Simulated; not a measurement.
# Charge state +1 of Bi_Si in SiC (P6_3mc), part 2 of 2

Wanted: the geometry of Bi_Si at charge +1 in SiC (P6_3mc), and the states that it brings. We take a cell of 108 host atoms with 1 Si taken out and 1 Bi put in.

Plane-wave PAW DFT, r2SCAN; relaxation and single points of a defect supercell at fixed charge in a uniform background.

So far: Starting point; Relaxing the atoms, r2SCAN.

## 3. Single point on the relaxed structure

Level of this step: plane-wave PAW DFT, r2SCAN; single point of a charged defect supercell on the structure relaxed with r2SCAN; PAW set soft_1.

The relaxed structure is kept and the sampling changed to a 2×2×2 shifted mesh. This run also reports how far each state near the gap is spread.

The sampling is now a 2×2×2 shifted mesh.

Contents of qp1.point/input.yaml:

```yaml
crystal:
  checkpoint: "../qp1.relax.run"
  host: checkpoint
total_charge: 1
basis:
  ecutwfc: 500
  xc_grid: 2
hamiltonian:
  xc: r2scan
  pseudopotentials: { kind: paw, paw: { folder: soft_1 } }
kpoints:
  mp_grid: { grid: [2, 2, 2], shift: [0.5, 0.5, 0.5] }
scf:
  occupations: { method: fermi_dirac, width: 0.01 }
  max_iter: 80
output:
  forces: true
  eigenvalues: true
  charged_corrections:
    epsilon: [7.09, 7.09, 7.35]
    static_epsilon: [10.43, 10.43, 10.95]
    defect_position: [0.666667, 0.666667, 0.499722]
  eigenstates: { localisation: true }
  populations: true
  band_densities: [{ bands: [v1, v1] }, { bands: [c1, c1] }]
  write_density: true
  write_potential: true
  volumetric_format: npy
checkpoint:
  read: "../qp1.relax.run"
  write: "../qp1.point.run"
  compress: false
  write_wavefunctions: false
  write_every: 100000
```

Command:

```bash
$ dft run input.yaml --threads 4 --pin off --max-ram 15073MiB --backend cpu --events-out ev --progress --plain --runs-dir out
```

Numbers of over 12 decimals in the logs are rounded to 6 here.

Log:

```text
[...]
crystal.checkpoint: the structure is that of <dir>, a `relax` run, at its step 5: its result, under r2scan at a charge of 1 e; 108 atoms read, 0 with a starting moment; crystal.structure_sha256 for this input is
[...]
Crystal: 108 atoms, lattice volume = 1116.095 Å³
Basis set: ecut = 500 eV, 28399 PW (Γ), exchange–correlation on 144×144×240 points (8 copies of the dense FFT grid, shifted against one another)
Bands: 329, of which v1, the nominal top of the filled ones, is band 221 counted from 1 (220 counted from 0)
Symmetry: 1 space group operations
[...]
k-points: 4 of 8 (time reversal used)
[...]
SCF iter   6: F=-59911.445416 eV  HF=-59911.445416 eV  |F-HF|=1.86e-8  |Δ(HF+E_count)|=   4.51e-8  Δρ=2.75e-6  dr2=9.59e-8  dr2_τ=8.43e-9  ethr=2.26e-11  ⟨swp⟩=15.0  Hψ=10366  notcnv=0
SCF 1 converged in 6 iterations: F = -59911.445416 eV  dr2 = 9.59e-8
[...]
SCF converged after 6 iterations
Free energy (F): -59911.445416 eV
[...]
Internal energy: -59911.445416 eV  (E = F + TS)
E sigma→0 (E₀):  -59911.445416 eV
Fermi energy:    10.924826 eV
[...]
--- Forces (eV/Å), atoms counted from 1 ---
  atom   1  Si     0.04025403    -0.02419607     0.03014062
  atom   2  Si    -0.04014675     0.02530106     0.04214805
  [... 2 atoms left out ...]
  atom   5  Si     0.12582340     0.07388569     0.04241238
  [... 23 atoms left out ...]
  atom  29  Si     0.00302609    -0.01851886     0.04946635
  [... 23 atoms left out ...]
  atom  53  Si    -0.00370309    -0.14511520     0.04434073
  [... 5 atoms left out ...]
  atom  59  C      0.23676674     0.21324696     0.06749207
  [... 5 atoms left out ...]
  atom  65  Si     0.04039592     0.00465568     0.03224889
  [... 5 atoms left out ...]
  atom  71  C     -0.10295737     0.05653922    -0.01054215
  [... 17 atoms left out ...]
  atom  89  Si     0.02081098     0.00624250     0.04854463
  [... 11 atoms left out ...]
  atom 101  Bi     0.00664030    -0.01125672    -0.01502187
  [... 2 atoms left out ...]
  atom 104  C      0.08885402    -0.03075941    -0.08916064
  [... 2 atoms left out ...]
  atom 107  C     -0.07057862    -0.31655688     0.04854342
  [... 1 atom left out ...]
  max |Σ_I F_I| component: 3.38e-2 eV/Å
[...]
F Makov-Payne    = n/a  (the rows are of the electrons' constant alone; dft place-levels tells what screens the charge)
[...]
--- Band table (eV) ---
[...]
[... further k-points left out ...]
--- Löwdin populations: 108 sites ---
  site symbol       q [e]
     0     Si      2.9247
     1     Si      2.9285
  [... 2 atoms left out ...]
     4     Si      2.9404
  [... 23 atoms left out ...]
    28     Si      2.9435
  [... 23 atoms left out ...]
    52     Si      2.9402
  [... 5 atoms left out ...]
    58      C      4.9362
  [... 5 atoms left out ...]
    64     Si      2.9420
  [... 5 atoms left out ...]
    70      C      4.9403
  [... 17 atoms left out ...]
    88     Si      2.9435
  [... 11 atoms left out ...]
   100     Bi     13.5993
  [... 2 atoms left out ...]
   103      C      4.9355
  [... 2 atoms left out ...]
   106      C      4.9358
  [... 1 atom left out ...]
  spilling = 0.009938 (of n_electrons = 442.000000)
--- Band densities, each state counted as filled ---
  window                                       electrons  max residual (eV)  cut levels
  bands: [v1, v1]                               2.000000             3.3e-9           0
  bands: [c1, c1]                               2.000000             4.5e-4           0
```

It took 3.6 min on 4 threads of Arm Neoverse V1, shared host; peak memory 8.1 GiB.

In the SCF lines HF is the Harris–Foulkes energy and dr2 the Hartree energy of the density residual, in eV; the loop may stop once dr2 is under the threshold and the program's other checks hold. Hψ counts applications of the Hamiltonian.

Under r2SCAN at a 2×2×2 shifted mesh the largest force component on this structure is 0.32 eV/Å, so it isn't at rest in these settings.

States next to the filling edge at the first k-point, on the run's own zero (eigenstates.tsv). The participation number counts the atoms that a state is spread over, of 108; bands count from 0.

```
spin  band  energy (eV)  occupation  participation  largest share on  share
both   215        8.927        2.00           66.7               C72   0.03
both   216        9.024        2.00           73.8              C104   0.02
both   217        9.160        2.00           81.1               C79   0.02
both   218        9.180        2.00           76.0               C36   0.03
both   219        9.265        2.00           73.4               C19   0.02
both   220        9.393        2.00           78.9               C36   0.02
both   221       12.444        0.00           91.5              Si51   0.02
both   222       12.501        0.00           98.0             Bi101   0.02
both   223       12.747        0.00           94.9             Bi101   0.02
both   224       12.778        0.00           89.6              Si64   0.02
both   225       13.002        0.00           38.5             Bi101   0.08
```

Under r2SCAN at the first k-point of a 2×2×2 shifted mesh, the highest filled state is spread over 79 of 108 atoms, and the lowest empty one, 3.05 eV above it, is spread over 92 of 108 atoms.

Löwdin populations of the atoms near the centre, and their excess over far atoms of the same element, which can also hold differences between inequivalent host sites (the log counts sites from 0):

| atom | distance from the centre (Å) | electrons | excess |
| --- | --- | --- | --- |
| Bi101 | 0.01 | 13.599 | - |
| C71 | 2.12 | 4.940 | -0.034 |
| C59 | 2.13 | 4.936 | -0.038 |
| C107 | 2.13 | 4.936 | -0.039 |
| C104 | 2.15 | 4.935 | -0.039 |
| Si89 | 3.12 | 2.943 | 0.010 |
| Si29 | 3.13 | 2.944 | 0.010 |
| Si53 | 3.13 | 2.940 | 0.007 |

Smooth density of the highest filled band in the ac plane at fractional y = 0.667, through the centre, with atoms of Si and C and Bi within 0.45 Å of it.

Ten steps, logarithmic in the rise over the least value, from '_' (0.00 × 1e-2 Å⁻³) to '@' (1.43 × 1e-2 Å⁻³), each cell a mean:
```
++--====++======++==--============++==--============
%%##++::..::==##%%%%**==::..--++##%%##++--....--**##
@@@@##++::==##%%@@@@%%**==::++##@@@@@@%%++----**%%@@
@@%%##++--++##%%@@@@%%**==--**##@@@@@@%%**--==**%%@@
++++==--::--==++++++==--::::--++++++++==--::::==++++
____::==++==::________--====--..______..--====::..__
____--**##**==::____..==**##**--..____::++****++::__
____--++####++--..____--**##**==::____..==**##++--..
____..--====--..______::--====::......__::--==--..__
__..::----::..______::----::....::::......::::..____
..--==++==--::..__::--====--::::------::--==--::..__
..--==++++++==--::::--======--::======::--======--::
==--::::::::::::====--::::::::::--====--::::::::::--
##**==::__..--++####**==::....::==++++==--....::==**
%%##++--..::++##%%%%##==::..::==**####++--..::==**##
%%**++--..--++##%%%%**==::::==**%%%%##**==::::++##%%
==--::::::::::==++==--::::::--==******==::::::::--==
____::==++++--..____..--++++==::........--++++==::__
__::++##%%##==::____--++####**--____..==**####++--__
__--++####**--____..--**####++::____..==**##**==..__
__..--====--..______::--==--::..______::--==--..____
____..::==++==--..____..--==++==::______::--====--..
..--==**######++::..--++**####**==..::==++######**--
--++**####%%##**----++**########++--==**########**==
```
Columns run along a (9.2 Å), rows up along c (15.1 Å). Atoms in or near the plane, at fractional coordinates: Si at (0.01, 0.50), Si at (0.00, 0.00), C at (0.00, 0.87), C at (0.00, 0.37), Si at (0.33, 0.50), Si at (0.33, 0.00), C at (0.33, 0.87), C at (0.33, 0.37), Bi at (0.67, 0.50), Si at (0.67, 0.00), C at (0.67, 0.87), C at (0.67, 0.36).

Smooth density of the lowest empty band in the ac plane at fractional y = 0.667, through the centre, with atoms of Si and C and Bi within 0.45 Å of it.

Ten steps, logarithmic in the rise over the least value, from '0' (0.08 × 1e-3 Å⁻³) to '9' (9.92 × 1e-3 Å⁻³), each cell a mean:
```
44333344324555554345556654
66544455533444555555544456
76544345665433456765432357
97534445776445457765555568
55456655444577655435788755
11356653103577653114688753
43356655444455655434677655
88765677788765677777655788
99974578999876789888756899
99863578998754689998624789
88754567887643468898655568
67888765567776558778865434
58998887568887658868876665
77777666777776653357766667
86422236775444457764443457
86556655775444445543333468
54578765445566654333445555
02467652002456542101344311
22356531112344321112454212
66543444555543555555433566
88764456667655677665435778
77642245666543456655324677
65323333454311245543332246
32234443223444433324555543
```
Columns run along a (9.2 Å), rows up along c (15.1 Å). Atoms in or near the plane, at fractional coordinates: Si at (0.01, 0.50), Si at (0.00, 0.00), C at (0.00, 0.87), C at (0.00, 0.37), Si at (0.33, 0.50), Si at (0.33, 0.00), C at (0.33, 0.87), C at (0.33, 0.37), Bi at (0.67, 0.50), Si at (0.67, 0.00), C at (0.67, 0.87), C at (0.67, 0.36).

Electrostatic potential energy in the ac plane at fractional y = 0.667, through the centre, with atoms of Si and C and Bi within 0.45 Å of it. With pseudopotentials it is smooth inside the atoms' cores, unlike the true potential.

Ten even steps from '_' (-37 eV) to '@' (13 eV), each cell a mean:
```
----**%%@@@@##--------##@@@@%%**------++%%@@@@%%==--
**##@@@@@@@@@@%%****%%@@@@@@@@@@##**##%%@@@@@@@@%%##
__--%%@@@@@@%%==____++%%@@@@@@%%::__..**@@@@@@@@**..
::==%%%%####%%++::::**%%####%%%%==::--##%%####%%##--
@@@@@@%%##%%@@@@@@@@@@%%%%##%%@@@@@@@@@@%%####%%@@@@
@@@@@@@@@@@@@@@@@@@@@@@@@@@@@@@@@@@@@@@@@@@@@@@@@@@@
@@@@@@@@%%%%@@@@@@@@@@@@%%%%@@@@@@@@@@@@@@%%%%@@@@@@
@@@@%%%%####%%@@@@@@@@%%####%%@@@@@@@@@@%%####%%@@@@
@@@@@@%%##%%%%@@@@@@@@%%%%%%%%@@@@@@@@@@%%%%%%%%@@@@
@@@@@@@@@@@@@@@@@@@@@@@@@@@@@@@@@@%%%%@@@@@@@@@@@@@@
++**%%@@@@@@%%##++**%%@@@@@@%%##==--==**%%@@@@@@%%**
++--++%%@@%%++--++==--##@@%%##::______..**%%@@%%==--
----++%%@@@@**------==%%@@@@##--______::**%%@@%%++--
**##@@@@@@@@@@%%****%%@@@@@@@@%%**++**##%%@@@@@@%%##
__--%%@@@@@@%%==____++@@@@@@@@%%==::==%%@@@@@@@@**..
::++%%%%####%%++::::**%%####%%##..__..**%%####%%##--
@@@@@@%%##%%%%@@@@@@@@%%####%%@@%%##%%@@%%####%%@@@@
@@@@@@@@@@@@@@@@@@@@@@@@@@@@@@@@@@@@@@@@@@@@@@@@@@@@
@@@@@@@@%%%%@@@@@@@@@@@@%%%%@@@@@@@@@@@@@@%%%%@@@@@@
@@@@%%######%%@@@@@@@@%%####%%@@@@@@@@@@%%####%%@@@@
@@@@@@%%##%%%%@@@@@@@@%%%%##%%@@@@@@@@@@%%##%%%%@@@@
@@@@@@@@@@@@@@@@@@@@@@@@@@@@@@@@@@@@@@@@@@@@@@@@@@@@
++##%%@@@@@@%%##++**##@@@@@@@@%%**++**%%@@@@@@@@%%**
++--++%%@@@@**--====--##@@@@%%++--++--==%%@@@@##==--
```
Columns run along a (9.2 Å; values clipped at the 3rd and 97th percentile), rows up along c (15.1 Å). Atoms in or near the plane, at fractional coordinates: Si at (0.01, 0.50), Si at (0.00, 0.00), C at (0.00, 0.87), C at (0.00, 0.37), Si at (0.33, 0.50), Si at (0.33, 0.00), C at (0.33, 0.87), C at (0.33, 0.37), Bi at (0.67, 0.50), Si at (0.67, 0.00), C at (0.67, 0.87), C at (0.67, 0.36).

From the caveats of place-levels on the r2SCAN run of this state at a 2×2×2 shifted mesh, each cut to its opening words:

- charge +1: how wide its charge is, is not read beside other atoms or cores, and a band state would take no correction

## 4. Results

```json
{
  "charge": "+1",
  "total moment": "none, the run has no spin polarisation",
  "energy gained in the first finished relaxation of this state as set up": "7.26 eV, from the randomly displaced start",
  "largest displacement from the ideal sites": "0.25 Å",
  "neighbours of Bi101": "C 2.12, C 2.13, C 2.13, C 2.14, Si 3.12, Si 3.12, Si 3.13, Si 3.13, Si 3.14, Si 3.14, Si 3.16, Si 3.16, Si 3.16, Si 3.16 Å",
  "move of Bi101 off its site": "0.01 Å",
  "highest filled state at the first k-point": "spread over 79 of 108 atoms",
  "lowest empty state at the first k-point": "3.05 eV above it, spread over 92 of 108 atoms"
}
```

In words: At charge +1 the cell relaxes by 7.26 eV from its start (a figure that depends in part on that start) in its first finished relaxation; after the last one (r2SCAN) atoms stand up to 0.25 Å from the ideal sites; at the first k-point the highest filled state is spread over 79 of 108 atoms and the lowest empty one lies 3.05 eV above it. place-levels (r2SCAN) holds charge +1 at 0 μB, and puts (+1/0) at 2.40 eV (with band filling) above the valence top, with a gap of 2.37 eV. The energy fell by 7.259 eV from the randomly displaced start; against the sites as typed, C107 ends farthest off, by 0.25 Å, once the mean shift is taken out. Against a neutral run at the same places, place-levels reads the difference in charge as wide (3.43 Å where it is widest against the cell, wide from 1.39 Å); the carrier so read can be that of either run. What this leaves open: r2SCAN makes the gap too small and tends to spread out bound carriers; spin–orbit coupling, which can matter with heavy atoms, is left out; force components of up to 0.32 eV/Å remain in a run at the final settings.

[Logs are printed without paths, hosts, clocks, repeated set-up lines and the standing remarks that a program may print on its own settings, such as how far it seeks lower states.]

[Hosts, paths, dates, database ids (printed as entryN), source tags and the programs' standing remarks are cut or masked in the printed files.]

[A defect's name tells the site on which it was built; relaxed atoms can leave that site.]

[For some hosts the program warned that the k-mesh of the response run may be too coarse for force constants and the static dielectric constant; such warnings are not shown here.]
